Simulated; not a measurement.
## Formation energy and levels of the vacancy V_O in ZnO (P6_3mc)

Wanted: the transition levels of a vacancy in ZnO (P6_3mc), from a cell of 72 host atoms with 1 O taken out.

Program: an electronic-structure code. Level of theory: place-levels on r2SCAN runs: charge-transition levels and formation energies with image-charge correction and potential alignment at the atomic sites; PAW set soft_1. Results are calculated unless marked as measured.

## 1. Starting point

The cell holds 71 atoms: 36 Zn and 35 O. Its edges and angles: a = 9.559 Å, b = 9.559 Å, c = 10.268 Å, α = 90.0°, β = 90.0°, γ = 120.0°. It derives from ZnO (space group P6_3mc). Nearest the centre at fractional (0.556, 0.444, 0.440): Zn30 at 1.94 Å, Zn61 at 1.94 Å, Zn37 at 1.94 Å, Zn33 at 1.95 Å, O28 at 3.16 Å, O59 at 3.16 Å, O35 at 3.16 Å, O32 at 3.16 Å.

Screening for the image-charge correction: ε∞ = (5.30, 5.30, 5.34), ε0 = (10.07, 10.07, 10.93), from a response run on this crystal (DFPT, PBEsol) at that run's own cell.

The relaxed host is scaled by −1.5 % along all axes; the dielectric constants are those of the unstrained host.

The cell's shortest repeat is 9.6 Å.

## 2. Charge states

A transition level is the Fermi level at which two charge states cost the same, so each charge needs its own total energy, at its own relaxed structure.

Random displacements of about 0.05 Å break the site symmetry at the start, so that the relaxation can reach a distorted minimum if there is one. Forces are taken at one point at (¼, ¼, ¼). The cell holds 1 electron more than the neutral one, with a uniform background that keeps it neutral on the whole. The electron count is odd, so at least one spin is unpaired; this run locks the moment at 1 μB.

The sampling was tested on the host first: at the k-points planned (1x1x1 shifted 0.25 0.25 0.25) its energy lies -0.008 eV an atom from the dense-mesh value, under the bound of 0.02 eV set for this test; that bounds the host's error, not the defect's.

One of the inputs; charge, spin and start change from state to state.

qm1_M1.relax/input.yaml reads:

```yaml
crystal:
  lattice:
    - [9.55911618, 0.0, 0.0]
    - [-4.77955809, 8.27843745, 0.0]
    - [0.0, 0.0, 10.26805075]
  atoms:
    - { symbol: Zn, position: [0.22222222, 0.11111111, 0.25020876] }
    - { symbol: Zn, position: [0.11111111, 0.22222222, 0.00020876] }
    - { symbol: O, position: [0.22222222, 0.11111111, 0.43994624] }
[... 2 atom lines left out ...]
    - { symbol: Zn, position: [0.11111111, 0.22222222, 0.50020876] }
[... 4 atom lines left out ...]
    - { symbol: O, position: [0.22222222, 0.44444444, 0.43994624] }
[... 15 atom lines left out ...]
    - { symbol: O, position: [0.55555556, 0.11111111, 0.43994624] }
    - { symbol: O, position: [0.44444444, 0.22222222, 0.18994624] }
[... 1 atom line left out ...]
    - { symbol: Zn, position: [0.44444444, 0.22222222, 0.50020876] }
[... 1 atom line left out ...]
    - { symbol: O, position: [0.44444444, 0.22222222, 0.68994624] }
    - { symbol: Zn, position: [0.55555556, 0.44444444, 0.25020876] }
[... 1 atom line left out ...]
    - { symbol: O, position: [0.44444444, 0.55555556, 0.18994624] }
    - { symbol: Zn, position: [0.55555556, 0.44444444, 0.75020876] }
    - { symbol: Zn, position: [0.44444444, 0.55555556, 0.50020876] }
[... 1 atom line left out ...]
    - { symbol: O, position: [0.44444444, 0.55555556, 0.68994624] }
[... 2 atom lines left out ...]
    - { symbol: O, position: [0.55555556, 0.77777778, 0.43994624] }
[... 10 atom lines left out ...]
    - { symbol: Zn, position: [0.77777778, 0.22222222, 0.50020876] }
[... 4 atom lines left out ...]
    - { symbol: O, position: [0.88888889, 0.44444444, 0.43994624] }
    - { symbol: O, position: [0.77777778, 0.55555556, 0.18994624] }
[... 1 atom line left out ...]
    - { symbol: Zn, position: [0.77777778, 0.55555556, 0.50020876] }
[... 1 atom line left out ...]
    - { symbol: O, position: [0.77777778, 0.55555556, 0.68994624] }
[... 2 atom lines left out ...]
    - { symbol: O, position: [0.88888889, 0.77777778, 0.43994624] }
[... 2 atom lines left out ...]
    - { symbol: Zn, position: [0.77777778, 0.88888889, 0.50020876] }
[... 1 atom line left out ...]
    - { symbol: O, position: [0.77777778, 0.88888889, 0.68994624] }
  host:
    repeats: [3, 3, 2]
    atoms:
      - { symbol: Zn, position: [0.66666667, 0.33333333, 0.50041752] }
      - { symbol: Zn, position: [0.33333333, 0.66666667, 0.00041752] }
      - { symbol: O, position: [0.66666667, 0.33333333, 0.87989248] }
      - { symbol: O, position: [0.33333333, 0.66666667, 0.37989248] }
total_charge: -1
basis:
  ecutwfc: 500
  xc_grid: 2
hamiltonian:
  xc: r2scan
  pseudopotentials: { kind: paw, paw: { folder: soft_1 } }
kpoints:
  mp_grid: { grid: [1, 1, 1], shift: [0.25, 0.25, 0.25] }
magnetization:
  spin_polarized: true
  initial_magnetization: 1
  spin_locking: { lock_magnetization: hard }
scf:
  occupations: { method: fixed }
  max_iter: 60
output:
  forces: true
  charged_corrections:
    epsilon: [5.3, 5.3, 5.34]
    static_epsilon: [10.07, 10.07, 10.93]
    defect_position: [0.555556, 0.444444, 0.439946]
relax:
  f_tol: 0.02
  max_steps: 80
  random_displacement: { amplitude: 0.05, seed: 4398 }
checkpoint:
  write: "../qm1_M1.relax.run"
  compress: false
  write_wavefunctions: true
  write_every: 100000
```

Launch:

```sh
$ dft run input.yaml --threads 4 --pin off --max-ram 15073MiB --backend cpu --events-out ev --progress --plain --runs-dir out
```

Defect states can disperse in a cell of this size, so the energy is taken again at a 2×2×2 shifted mesh, on the relaxed structure.

The run of this state that the levels use, under r2SCAN:

qm1_M1.point/input.yaml reads:

```yaml
crystal:
  checkpoint: "../qm1_M1.relax.run"
  host: checkpoint
total_charge: -1
basis:
  ecutwfc: 500
  xc_grid: 2
hamiltonian:
  xc: r2scan
  pseudopotentials: { kind: paw, paw: { folder: soft_1 } }
kpoints:
  mp_grid: { grid: [2, 2, 2], shift: [0.5, 0.5, 0.5] }
magnetization:
  spin_polarized: true
  initial_magnetization: 1
  spin_locking: { lock_magnetization: hard }
scf:
  occupations: { method: fermi_dirac, width: 0.01 }
  max_iter: 60
output:
  forces: true
  eigenvalues: true
  charged_corrections:
    epsilon: [5.3, 5.3, 5.34]
    static_epsilon: [10.07, 10.07, 10.93]
    defect_position: [0.555556, 0.444444, 0.439946]
  eigenstates: { localisation: true }
  populations: true
  efg: {}
checkpoint:
  read: "../qm1_M1.relax.run"
  write: "../qm1_M1.point.run"
  compress: false
  write_wavefunctions: false
  write_every: 100000
```

Relaxations under r2SCAN at one point at (¼, ¼, ¼); times on 4 threads of Arm Neoverse V2, shared host:

```
charge  moment (μB)  occupations    outcome  steps  largest displacement against the far atoms (Å)     time
    −1            1        fixed  converged      5                                            0.33  7.2 min
     0            0        fixed  converged      6                                            0.31  3.7 min
    +1            1        fixed  converged      6                                            0.11  8.4 min
    +2            0        fixed  converged      7                                            0.36  4.3 min
```

Single points under r2SCAN at a 2×2×2 shifted mesh; times on 4 threads of Arm Neoverse V2, shared host:

```
charge  moment (μB)  occupations    outcome     time
    −1            1  fermi-dirac  converged    9 min
     0            0  fermi-dirac  converged  3.4 min
    +1            1  fermi-dirac  converged  8.3 min
    +2            0  fermi-dirac  converged  3.3 min
```

Distances (Å) from the ideal centre to the nearest atoms after relaxation with r2SCAN:

```
charge  moment (μB)       1.       2.       3.       4.      5.      6.
    −1            1  Zn 1.63  Zn 1.67  Zn 1.67  Zn 1.68  O 3.05  O 3.06
     0            0  Zn 1.64  Zn 1.67  Zn 1.69  Zn 1.69  O 3.06  O 3.07
    +1            1  Zn 1.84  Zn 1.90  Zn 1.91  Zn 1.91  O 3.08  O 3.08
    +2            0  Zn 2.27  Zn 2.27  Zn 2.28  Zn 2.31  O 3.13  O 3.13
```

## 3. Levels against the band edges, r2SCAN

A charged cell interacts with its images and the background, and its potential has another zero than the host's. place-levels removes the first by a point-charge model, screened by the static dielectric constant since the ions have relaxed around the charge, and the second by comparing potentials at atoms far from the defect.

The host is a run of the defect-free crystal in the same cutoffs, grids and k-points, so that basis and sampling errors cancel in part in the differences. The host is run in a cell of 8 atoms on a matching mesh. Its band edges are searched through the zone by a band path, so the gap is smaller than, or equal to, that on the mesh. Chemical potentials are energies per atom of O (O2 molecule), run with the same functional and cutoff.

levels.point.yaml reads:

```yaml
host:
  run: host.point.run
states: [qm1_M1.point.run, q0.point.run, qp1_M1.point.run, qp2.point.run]
geometry_from:
  qm1_M1.point.run: qm1_M1.relax.run
  q0.point.run: q0.relax.run
  qp1_M1.point.run: qp1_M1.relax.run
  qp2.point.run: qp2.relax.run
  host.point.run: host.relax.run
chemical_potentials:
  O:
    energy: -565.989614
    dataset: <sha256 of the dataset>
epsilon: [5.3, 5.3, 5.34]
static_epsilon: [10.07, 10.07, 10.93]
vertical:
  - { from: qm1_M1.point.run, to: qm1_M1.point_neutral.run }
  - { from: qp1_M1.point.run, to: qp1_M1.point_neutral.run }
  - { from: qp2.point.run, to: qp2.point_neutral.run }
```

Launch:

```sh
$ dft place-levels levels.point.yaml -- --threads 4 --pin off --max-ram 15073MiB
```

Numbers of over 12 decimals in the logs are rounded to 6 here.

What it wrote:

```text
[... repeated set-up lines and file paths are left out, and long positions are rounded to six places ...]
(+2/+1) 0.395 eV above the valence edge, 0.905 eV under the conduction edge; not on the lower envelope
(+1/0) 0.005 eV beneath the valence edge, in the valence band; not on the lower envelope
(0/-1) 1.336 eV above the valence edge (+2.541 eV without the band-filling correction), in the conduction band
(+2/0) 0.195 eV above the valence edge, 1.105 eV under the conduction edge: charges between them are lowest nowhere
formation energy of charge +2: +3.257 eV with the Fermi level at the valence edge
formation energy of charge +1: +3.652 eV with the Fermi level at the valence edge
formation energy of charge 0: +3.648 eV with the Fermi level at the valence edge
formation energy of charge -1: +4.983 eV with the Fermi level at the valence edge
vertical -1 to 0: no energy, since no alignment is typed
  the change from vertical[0].from (qm1_M1.point.run) to vertical[0].to (qm1_M1.point_neutral.run): by its potential at epsilon [5.3, 5.3, 5.34] it stands at 0.027 0.974 0.322, with an rms radius of about 6.0 Å (3.4 3.4 3.6 Å across the planes of the cell's [...]
vertical +1 to 0: no energy, since no alignment is typed
  the change from vertical[1].from (qp1_M1.point.run) to vertical[1].to (qp1_M1.point_neutral.run): by its potential at epsilon [5.3, 5.3, 5.34] it stands at 0.542 0.459 0.443, with an rms radius of about 1.9 Å (1.1 1.1 1.1 Å across the planes of the cell's [...]
vertical +2 to 0: no energy, since no alignment is typed
  the change from vertical[2].from (qp2.point.run) to vertical[2].to (qp2.point_neutral.run): by its potential at epsilon [5.3, 5.3, 5.34] it stands at 0.544 0.455 0.459, with an rms radius of about 3.2 Å (1.8 1.8 2.0 Å across the planes of the cell's [...]
  edges by r2scan, gap 1.300 eV; the host is sampled to repeats of 19.12 Å
  the defect's cells are sampled to repeats of 19.12 Å, like sampling
  charge +2: -139662.7325 eV with its correction of +0.551 eV, at epsilon [10.07, 10.07, 10.93], aligned at sites: -0.1495 eV, mean over 33 atomic sites at or beyond 4.78 Å from the defect at [0.5556, 0.4444, 0.4399], with +0.000000 for the charge's moments [...]
  charge +1: -139654.7135 eV with its correction of +0.098 eV, at epsilon [10.07, 10.07, 10.93], aligned at sites: -0.1146 eV, mean over 33 atomic sites at or beyond 4.78 Å from the defect at [0.5556, 0.4444, 0.4399], with +0.000000 for the charge's moments [...]
  charge 0: +0.000 eV for its dipole among its images, +0.006 omitted
  charge -1: -139636.9285 eV with its correction of +0.204 eV, at epsilon [10.07, 10.07, 10.93], aligned at sites: +0.0087 eV, mean over 33 atomic sites at or beyond 4.78 Å from the defect at [0.5556, 0.4444, 0.4399], with +0.003815 for the charge's moments [...]
  of states[3] (qp2.point.run): it parts from the run at its places by a charge that spreads by about 1.8 Å along one vector (1.4 Å or more is wide), by its potential at epsilon [5.3, 5.3, 5.34], taken for that of held ions (one typed too small widens it), [...]
  of states[2] (qp1_M1.point.run): its alignment with the host at atomic sites is doubtful: the mean over the far sites moves by -0.0508 eV from their farther parts to their nearer, more than 0.05 eV. [...]
  of states[1] (q0.point.run): its displacements don't fall off away from the defect: farther atoms stand 0.021 Å off the host's places. [...]
  of states[0] (qm1_M1.point.run): it parts from the run at its places by a charge that spreads by about 3.4 Å along one vector (1.4 Å or more is wide), by its potential at epsilon [5.3, 5.3, 5.34], taken for that of held ions (one typed too small widens it), [...]
  of vertical[0].from (qm1_M1.point.run): its displacements don't fall off away from the defect: farther atoms stand 0.022 Å off the host's places. [...]
  of vertical[0].to (qm1_M1.point_neutral.run): its displacements don't fall off away from the defect: farther atoms stand 0.022 Å off the host's places. [...]
  of vertical[1].from (qp1_M1.point.run): its displacements don't fall off away from the defect: farther atoms stand 0.017 Å off the host's places. [...]
  of vertical[1].to (qp1_M1.point_neutral.run): its displacements don't fall off away from the defect: farther atoms stand 0.017 Å off the host's places. [...]
  of vertical[2].from (qp2.point.run): it parts from the run at its places by a charge that spreads by about 1.8 Å along one vector (1.4 Å or more is wide), by its potential at epsilon [5.3, 5.3, 5.34], taken for that of held ions (one typed too small widens [...]
```

Elapsed: 0.5 s, on 4 threads of Arm Neoverse V2, shared host.

[end of part 1 of 2]

[Logs are printed without paths, hosts, clocks, repeated set-up lines and the standing remarks that a program may print on its own settings, such as how far it seeks lower states.]

[Hosts, paths, dates, database ids (printed as entryN), source tags and the programs' standing remarks are cut or masked in the printed files.]

[Where a table of states has a column of steps, it counts the stored structures, which are thinned; the runs took as many ionic steps or more.]

[A defect's name tells the site on which it was built; relaxed atoms can leave that site.]

[For some hosts the program warned that the k-mesh of the response run may be too coarse for force constants and the static dielectric constant; such warnings are not shown here.]
